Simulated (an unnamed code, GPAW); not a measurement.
# Accuracy in the optics of GaS (model structure)

How far do the settings move the optical read-outs of GaS (model structure)? The cell was made here by substitution or stacking, whether or not such a phase is known. The cell is first relaxed with the unnamed code.

Program: GPAW 26.7.0. Level of theory: DFT, revPBE, plane-wave PAW (GPAW data sets), scalar-relativistic, RPA, optical limit. Results are calculated unless marked as measured.

### 1. The starting structure

The cell holds 4 atoms: 2 Ga and 2 S. Its edges and angles: a = 3.564 Å, b = 3.564 Å, c = 32.760 Å, α = 90.0°, β = 90.0°, γ = 60.0°. All Se replaced by S in a single layer of GaSe. Vacuum lies along c. The height across the vacuum is the one that the program set for its solve, not the one typed.

Coordinates:

```cif
data_structure
_symmetry_space_group_name_H-M 'P 1'
_symmetry_Int_Tables_number 1
_cell_length_a 3.5636
_cell_length_b 3.5636
_cell_length_c 32.7604
_cell_angle_alpha 90.000
_cell_angle_beta 90.000
_cell_angle_gamma 60.000
_cell_volume 360.30
loop_
_atom_site_label
_atom_site_type_symbol
_atom_site_fract_x
_atom_site_fract_y
_atom_site_fract_z
_atom_site_occupancy
Ga1 Ga 0.00000 0.00000 0.28151 1
Ga2 Ga 0.00000 0.00000 0.35172 1
S3 S 0.66667 0.66667 0.38499 1
S4 S 0.66667 0.66667 0.24824 1
```

### 2. Relaxation

The structure was built or cut out here, so it is relaxed before any spectrum is computed.

This step: DFT, revPBE, plane-wave PAW, default files, scalar-relativistic, relaxation (unnamed code).

Input file input.yaml:

```yaml
crystal:
  lattice:
    - [3.563637401, -5.8e-09, 0.0]
    - [1.7818187055, 3.0862005163, 0.0]
    - [0.0, 0.0, 20.74487116]
  atoms:
    - { symbol: Ga, position: [0.0, 0.0, 0.444567385] }
    - { symbol: Ga, position: [0.0, 0.0, 0.555432615] }
    - { symbol: S, position: [0.6666666667, 0.6666666667, 0.60798278] }
    - { symbol: S, position: [0.6666666667, 0.6666666667, 0.39201722] }
  periodic: [true, true, false]
kpoints:
  mp_grid: { grid: [7, 7, 1] }
scf:
  occupations: { method: fermi_dirac, width: 0.05 }
hamiltonian:
  xc: revpbe
output:
  forces: true
  stress: true
  write_density: true
  write_potential: true
  elf: true
  volumetric_format: npy
relax:
  f_tol: 0.02
  max_steps: 50
  cell: {}
```

Started as:

```sh
$ dft run input.yaml --threads 1 --pin off --max-ram 4096MiB --backend cpu --events-out ev --progress --plain --runs-dir out
```

Numbers of over 12 decimals in the logs are rounded to 6 here.

Output:

```text
[...]
cell:  # Å, volume = 380.8871 Å³
    - [3.664026, -5.949765112786256e-9, 0.0]
    - [1.832013, 3.173139, 0.0]
    - [0.0, 0.0, 32.760355]
  atoms:
    - { symbol: Ga, position: [1.3877787804583273e-17, 4.6259292691637804e-17, 0.278613] }
    - { symbol: Ga, position: [1.3877787804583273e-17, 4.6259292691637804e-17, 0.354618] }
    - { symbol: S, position: [0.666667, 0.666667, 0.387605] }
    - { symbol: S, position: [0.666667, 0.666667, 0.245626] }
[key lines of the parts left out:]
SCF converged after 8 iterations
Free energy (F): -9385.823196 eV
Fermi energy:    -4.967009 eV
P = ½ c Tr σ = -0.0131 N/m
```

It took 40 s on 1 thread of Arm Neoverse V2, shared host; peak memory 0.47 GiB.

With the open boundary the program solves in a cell lengthened to 32.8 Å along the normal; volumes below are of that cell.

Step by step:

```csv
step,energy less that of the first step (eV),largest force component (eV/Å),volume (Å³)
1,0.0000,1.2315,360.30
2,-0.1779,0.3146,371.77
3,-0.2028,0.1214,382.34
4,-0.2029,0.1158,380.58
5,-0.2037,0.0296,381.95
6,-0.2040,0.0004,380.89
7*,-0.2050,0.0003,380.89
```

Relaxation steps marked * repeat the geometry before them on a plane-wave basis chosen anew for their cell, so energy and pressure can jump there. Relaxation step 4 was tried and not accepted.

Forces are held to the 12 operations that the run works with; a distortion that breaks them can't arise in this run.

```csv
cell as run,before,after,change
a (Å),3.564,3.664,+2.8 %
b (Å),3.564,3.664,+2.8 %
```

The atoms that moved most (Å, along periodic axes as changes of fractional coordinates times the final cell, across vacuum about the mean position):

```csv
atom,dx,dy,dz,length
Ga1,0.000,0.000,-0.095,0.095
Ga2,0.000,0.000,0.095,0.095
S3,0.000,0.000,0.086,0.086
S4,0.000,0.000,-0.086,0.086
```

The relaxed structure:

```xyz
4
Lattice="3.6640 0.0000 0.0000 1.8320 3.1731 0.0000 0.0000 0.0000 32.7604" Properties=species:S:1:pos:R:3
Ga    0.0000    0.0000    9.1275
Ga    0.0000    0.0000   11.6174
S     3.6640    2.1154   12.6981
S     3.6640    2.1154    8.0468
```

The relaxation ends with a largest force component of 3.3e-4 eV/Å.

### 3. Ground state

The self-consistent density comes first; it also tells whether there is a gap, which decides the occupations and the need for a Drude term.

This step: DFT, revPBE, plane-wave PAW (GPAW data sets), scalar-relativistic, ground state (GPAW 26.7.0).

The cell differs from the one that the last finished run ended in (c 32.760 → 20.745 Å).

Input file gs.py:

```python
from ase import Atoms
from ase.dft.bandgap import bandgap
from gpaw import GPAW, PW, FermiDirac

atoms = Atoms(['Ga', 'Ga', 'S', 'S'],
              cell=[[3.664025624294, -0.000000005923, 0.000000000000],
                    [1.832012817277, 3.173139267794, 0.000000000000],
                    [0.000000000000, 0.000000000000, 20.744871160000]],
              scaled_positions=[[0.000000000000, 0.000000000000, 0.439986674200],
                                [0.000000000000, 0.000000000000, 0.560013325800],
                                [0.666666666667, 0.666666666667, 0.612107503600],
                                [0.666666666667, 0.666666666667, 0.387892496400]],
              pbc=[True, True, False])
atoms.calc = GPAW(mode=PW(500), xc='revPBE', kpts={'size': (7, 7, 1), 'gamma': True},
                  occupations=FermiDirac(0.05), maxiter=150, txt='gs.txt')
print('energy (eV)', atoms.get_potential_energy())
print('Fermi level (eV)', atoms.calc.get_fermi_level())
print('valence electrons', atoms.calc.get_number_of_electrons())
print('gap (eV)', bandgap(atoms.calc, output=None)[0])
print('direct gap (eV)', bandgap(atoms.calc, direct=True, output=None)[0])
atoms.calc.write('gs.gpw')
```

Started as:

```sh
$ OMP_NUM_THREADS=1 python gs.py
```

Output:

```text
__  _  _
 | _ |_)|_||  |
 |__||  | ||/\| - 26.7.0

Versions:
  Python: 3.12.14
  ASE:    3.29.0
  Numpy:  2.5.5
  Scipy:  1.18.1
  Libxc:  7.0.0

Input parameters:
  mode=PW(ecut=500.0),
  kpts=MonkhorstPack(size=(7, 7, 1), gamma=True),
  maxiter=150,
  occupations=Occupations(name='fermi-dirac', width=0.05, fixmagmom=False),
  xc=XC(name='revPBE')

Diagonalizing LCAO Hamiltonian
Converting LCAO to pw mode

[...]
|         13 |         3.857 |     0.000 |
|         14 |         3.857 |     0.000 |

Gap: 2.263 eV
Transition (v -> c):
  (s=0, k=1, n=8, [0.14, 0.14, 0.00]) -> (s=0, k=0, n=9, [0.00, 0.00, 0.00])
Direct/indirect transitions are different
Direct gap: 2.359 eV
Transition at: (s=0, k=0, n=8, [0.00, 0.00, 0.00])
vacuum-level: 3.616  # V

--- standard output ---
energy (eV) -15.573982
Fermi level (eV) -1.433109
valence electrons 18.0
gap (eV) 2.262551
direct gap (eV) 2.358833
[key lines of the parts left out:]
Converged in 10 steps
Free energy:     -15.573982
dipole moment: (-25.795524, -14.893053, -0.000300)  # |e|*Ang
```

This step gave:

| Quantity | Value |
| --- | --- |
| energy | -15.57 eV |
| Fermi energy | -1.433 eV |
| gap on the k-mesh | 2.263 eV |
| direct gap on the mesh | 2.359 eV |
| electrons | 18 |

There is a gap, 2.26 eV on this mesh (points off the mesh can give less), so no carriers' term is needed.

### 4. Bands for the response

The response needs many more empty bands than the density does.

This step: DFT, revPBE, plane-wave PAW (GPAW data sets), scalar-relativistic, bands at fixed density (GPAW 26.7.0).

Input file nscf.py:

```python
from ase.dft.bandgap import bandgap
from gpaw import GPAW, FermiDirac

calc = GPAW('gs.gpw').fixed_density(kpts={'size': (24, 24, 1), 'gamma': True}, nbands=58, convergence={'bands': 52},
                                    occupations=FermiDirac(0.001), txt='nscf.txt')
print('gap (eV)', bandgap(calc, output=None)[0])
print('direct gap (eV)', bandgap(calc, direct=True, output=None)[0])
print('top band over the Fermi level (eV)', min(calc.get_eigenvalues(kpt=k)[51] for k in range(len(calc.get_ibz_k_points()))) - calc.get_fermi_level())
calc.write('full.gpw', mode='all')
```

Started as:

```sh
$ OMP_NUM_THREADS=1 python nscf.py
```

Output:

```text
Diagonalizing LCAO Hamiltonian
Converting LCAO to pw mode
convergence criteria:
- Maximum integral of absolute [eigenst]ate change: 4e-08 eV^2 / valence electron
maximum number of iterations: 150

SCF iterations
|iter     |      energy | eigst |  dens |
|iter:   1||             | +3.74 |       |
|iter:   2||             | +2.33 |       |
|iter:   3||             | +1.35 |       |
[...]
|iter:  13||             | -6.54 |       |
|iter:  14||             | -7.03 |       |
|iter:  15||             | -7.42c|       |
SCF steps: 15
  __  _  _
 | _ |_)|_||  |
 |__||  | ||/\| - 26.7.0

Versions:
  Python: 3.12.14
  ASE:    3.29.0
  Numpy:  2.5.5
  Scipy:  1.18.1
  Libxc:  7.0.0

Input parameters:
  mode=PW(ecut=500.0),
  convergence={'bands': 52},
  gpts=array([ 20,  20, 108]),
  kpts=MonkhorstPack(size=(24, 24, 1), gamma=True),
  maxiter=150,
  nbands=58,
  occupations=Occupations(name='fermi-dirac', width=0.001, fixmagmom=False),
  parallel={},
  xc=XC(name='revPBE')

--- standard output ---
gap (eV) 2.258789
direct gap (eV) 2.358833
top band over the Fermi level (eV) 17.747324
```

Numbers from this step:

| Item | Value |
| --- | --- |
| gap on the k-mesh | 2.259 eV |

### 5. Dielectric function, RPA

Transitions between filled and empty bands, summed over the zone, give the optical response, so mesh, band count and broadening shape it.

The induced potential is part of this response.

This step: DFT, revPBE, plane-wave PAW (GPAW data sets), scalar-relativistic, RPA, optical limit (GPAW 26.7.0).

Input file df.py:

```python
from gpaw.response.df import DielectricFunction

df = DielectricFunction('full.gpw', frequencies={'type': 'nonlinear', 'domega0': 0.03, 'omega2': 8},
                        ecut=50,
                        eta=0.15,
                        nbands=52,
                        truncation='2D',
                        txt='df.txt')
for direction in ['x', 'z']:
    df.get_polarizability(xc='RPA', direction=direction, filename=f'df_{direction}.csv')
```

Started as:

```sh
$ OMP_NUM_THREADS=1 python df.py
```

Output:

```text
Using integrator: PointIntegrator
NonLinearFrequencyDescriptor(from 0.000 to 34.099 eV, 412 points)
Nonperiodic BCs:  [False False  True]
Using integrator: PointIntegrator
NonLinearFrequencyDescriptor(from 0.000 to 34.099 eV, 412 points)
Nonperiodic BCs:  [False False  True]

Calculating chi0 body with:
    Ground state adapter containing:
    Number of spins: 1
    Number of kpoints: 576
    Number of irreducible kpoints: 61
    Number of completely occupied states: 9
    Number of partially occupied states: 9

    Linear response parametrization:
    q_c: [0.0, 0.0, 0.0]
[...]
Calculating chi0 optical extensions with:
    Ground state adapter containing:
    Number of spins: 1
    Number of kpoints: 576
    Number of irreducible kpoints: 61
    Number of completely occupied states: 9
    Number of partially occupied states: 9

    Linear response parametrization:
    Number of frequency points: 412
    Planewave cutoff: 50.0
    Number of bands: 52
    Number of planewaves: 191
    Broadening (eta): 0.15
Integrating chi0 head and wings.

Symmetries of q_c:
    Direct symmetries (Uq -> q): 12
    Indirect symmetries (TUq -> q): 12
In total 24 allowed symmetries.

61 groups of equivalent kpoints. 89.409722% reduction.

Integral kind: spectral function wings
```

Numbers from this step:

| Item | Value |
| --- | --- |
| static polarisability along x | 3.225 Å |
| strongest absorbance peak | 5.225 eV |
| peak absorbance | 21.93 % |

Values under the direct gap are tails of Lorentzian lines. Table of absorbance of the free sheet, E ∥ x by photon energy; read off at these points:

```csv
photon energy (eV),"absorbance of the free sheet, E ∥ x (%)"
0.00,0
0.50,0.00579
1.00,0.0250
1.50,0.0646
2.00,0.144
2.50,0.336
3.00,1.25
3.50,5.04
4.00,8.10
4.50,10.8
5.00,21.2
5.22,21.9
5.50,18.2
6.00,13.9
6.50,12.3
7.00,13.5
7.27,14.8
7.50,14.1
8.00,11.9
8.50,10.4
9.00,8.98
9.50,7.36
10.00,6.88
10.50,6.99
11.00,6.77
11.50,5.50
12.00,4.79
12.50,5.17
13.00,4.11
13.50,3.53
14.00,3.22
14.50,2.90
15.00,3.01
15.50,2.86
16.00,2.72
16.50,2.77
17.00,2.79
17.50,2.53
```

The absorbance of the free sheet, E ∥ x has its highest peak at 5.22 eV. 

### 6. Fewer bands

Transitions reach only as high as the empty bands summed, and the bands left out also lower the static response.

df.py: that of step 5 with these lines changed.

```diff
@@ -5,6 +5,6 @@
                         eta=0.15,
-                        nbands=52,
+                        nbands=23,
                         truncation='2D',
                         txt='df.txt')
-for direction in ['x', 'z']:
+for direction in ['x']:
     df.get_polarizability(xc='RPA', direction=direction, filename=f'df_{direction}.csv')
```

Started as:

```sh
$ OMP_NUM_THREADS=1 python df.py
```

Output:

```text
Using integrator: PointIntegrator
NonLinearFrequencyDescriptor(from 0.000 to 24.194 eV, 359 points)
Nonperiodic BCs:  [False False  True]
Using integrator: PointIntegrator
NonLinearFrequencyDescriptor(from 0.000 to 24.194 eV, 359 points)
Nonperiodic BCs:  [False False  True]

Calculating chi0 body with:
    Ground state adapter containing:
    Number of spins: 1
    Number of kpoints: 576
    Number of irreducible kpoints: 61
    Number of completely occupied states: 9
    Number of partially occupied states: 9

    Linear response parametrization:
    q_c: [0.0, 0.0, 0.0]
[...]
Calculating chi0 optical extensions with:
    Ground state adapter containing:
    Number of spins: 1
    Number of kpoints: 576
    Number of irreducible kpoints: 61
    Number of completely occupied states: 9
    Number of partially occupied states: 9

    Linear response parametrization:
    Number of frequency points: 359
    Planewave cutoff: 50.0
    Number of bands: 23
    Number of planewaves: 191
    Broadening (eta): 0.15
Integrating chi0 head and wings.

Symmetries of q_c:
    Direct symmetries (Uq -> q): 12
    Indirect symmetries (TUq -> q): 12
In total 24 allowed symmetries.

61 groups of equivalent kpoints. 89.409722% reduction.

Integral kind: spectral function wings
```

Read-outs, printed or worked out from the files:

```
static polarisability along x : 3.196 Å
strongest absorbance peak     : 4.885 eV
peak absorbance               : 21.59 %
```

The runs together. Table of absorbance of the free sheet by photon energy; read off at these points:

```csv
photon energy (eV),base run (%),fewer bands (%)
0.00,0,0
0.50,0.00579,0.00576
1.00,0.0250,0.0248
1.50,0.0646,0.0642
2.00,0.144,0.144
2.50,0.336,0.334
3.00,1.25,1.25
3.50,5.04,5.03
4.00,8.10,8.07
4.50,10.8,10.6
4.89,21.9,21.6
5.00,21.2,20.9
5.22,21.9,21.6
5.50,18.2,-
6.00,13.9,-
6.50,12.3,-
7.00,13.5,-
7.27,14.8,-
7.50,14.1,-
8.00,11.9,-
8.50,10.4,-
9.00,8.98,-
9.50,7.36,-
10.00,6.88,-
10.50,6.99,-
11.00,6.77,-
11.50,5.50,-
12.00,4.79,-
12.50,5.17,-
13.00,4.11,-
13.50,3.53,-
14.00,3.22,-
14.50,2.90,-
15.00,3.01,-
15.50,2.86,-
16.00,2.72,-
16.50,2.77,-
17.00,2.79,-
17.50,2.53,-
```

The static polarisability goes from 3.22 to 3.20 Å.

### 7. Broadening, 0.3 eV

The broadening is typed; it stands in for lifetimes and for the finite mesh, and it sets peak heights.

df.py: that of step 6 with these lines changed.

```diff
@@ -4,4 +4,4 @@
                         ecut=50,
-                        eta=0.15,
-                        nbands=23,
+                        eta=0.3,
+                        nbands=52,
                         truncation='2D',
```

Started as:

```sh
$ OMP_NUM_THREADS=1 python df.py
```

Output:

```text
Using integrator: PointIntegrator
NonLinearFrequencyDescriptor(from 0.000 to 34.099 eV, 412 points)
Nonperiodic BCs:  [False False  True]
Using integrator: PointIntegrator
NonLinearFrequencyDescriptor(from 0.000 to 34.099 eV, 412 points)
Nonperiodic BCs:  [False False  True]

Calculating chi0 body with:
    Ground state adapter containing:
    Number of spins: 1
    Number of kpoints: 576
    Number of irreducible kpoints: 61
    Number of completely occupied states: 9
    Number of partially occupied states: 9

    Linear response parametrization:
    q_c: [0.0, 0.0, 0.0]
[...]
Calculating chi0 optical extensions with:
    Ground state adapter containing:
    Number of spins: 1
    Number of kpoints: 576
    Number of irreducible kpoints: 61
    Number of completely occupied states: 9
    Number of partially occupied states: 9

    Linear response parametrization:
    Number of frequency points: 412
    Planewave cutoff: 50.0
    Number of bands: 52
    Number of planewaves: 191
    Broadening (eta): 0.3
Integrating chi0 head and wings.

Symmetries of q_c:
    Direct symmetries (Uq -> q): 12
    Indirect symmetries (TUq -> q): 12
In total 24 allowed symmetries.

61 groups of equivalent kpoints. 89.409722% reduction.

Integral kind: spectral function wings
```

Read-outs, printed or worked out from the files:

```
static polarisability along x : 3.217 Å
strongest absorbance peak     : 5.173 eV
peak absorbance               : 19.30 %
```

The runs together. Absorbance of the free sheet against photon energy; read off at these points:

```csv
photon energy (eV),base run (%),"broadening, 0.3 eV (%)"
0.00,0,0
0.50,0.00579,0.0115
1.00,0.0250,0.0496
1.50,0.0646,0.128
2.00,0.144,0.284
2.50,0.336,0.642
3.00,1.25,1.87
3.50,5.04,4.84
4.00,8.10,7.72
4.50,10.8,11.9
5.00,21.2,19.0
5.17,21.8,19.3
5.22,21.9,19.3
5.50,18.2,17.6
6.00,13.9,14.4
6.50,12.3,12.9
7.00,13.5,13.4
7.27,14.8,13.8
7.50,14.1,13.6
8.00,11.9,11.8
8.50,10.4,10.2
9.00,8.98,8.86
9.50,7.36,7.62
10.00,6.88,7.17
10.50,6.99,7.07
11.00,6.77,6.58
11.50,5.50,5.71
12.00,4.79,5.09
12.50,5.17,5.03
13.00,4.11,4.35
13.50,3.53,3.75
14.00,3.22,3.37
14.50,2.90,3.11
15.00,3.01,3.10
15.50,2.86,2.96
16.00,2.72,2.85
16.50,2.77,2.84
17.00,2.79,2.85
17.50,2.53,2.69
```

The static polarisability stays at 3.22 Å and the strongest peak goes from 5.22 to 5.17 eV.

### 8. One more variant

In this try the input is made faulty on purpose, to show what that does.

df.py: that of step 7 with these lines changed.

```diff
@@ -4,4 +4,4 @@
                         ecut=50,
-                        eta=0.3,
-                        nbands=52,
+                        eta=0.15,
+                        nbands=112,
                         truncation='2D',
```

Started as:

```sh
$ OMP_NUM_THREADS=1 python df.py
```

Output:

```text

--- standard output ---
[traceback left out]
AssertionError: (112, 58)
```

The run ended with an error.

The fault put into the input: more bands than the ground-state file holds.

The cure is to go back to the base run's input.

(Continued in part 2 of 2.)

[Machine, clock and banner lines and Python warnings are left out of the logs.]

[Logs are printed without paths, hosts, clocks, repeated set-up lines and the standing remarks that a program may print on its own settings, such as how far it seeks lower states.]

[Hosts, paths, dates, database ids (printed as entryN), source tags and the programs' standing remarks are cut or masked in the printed files.]
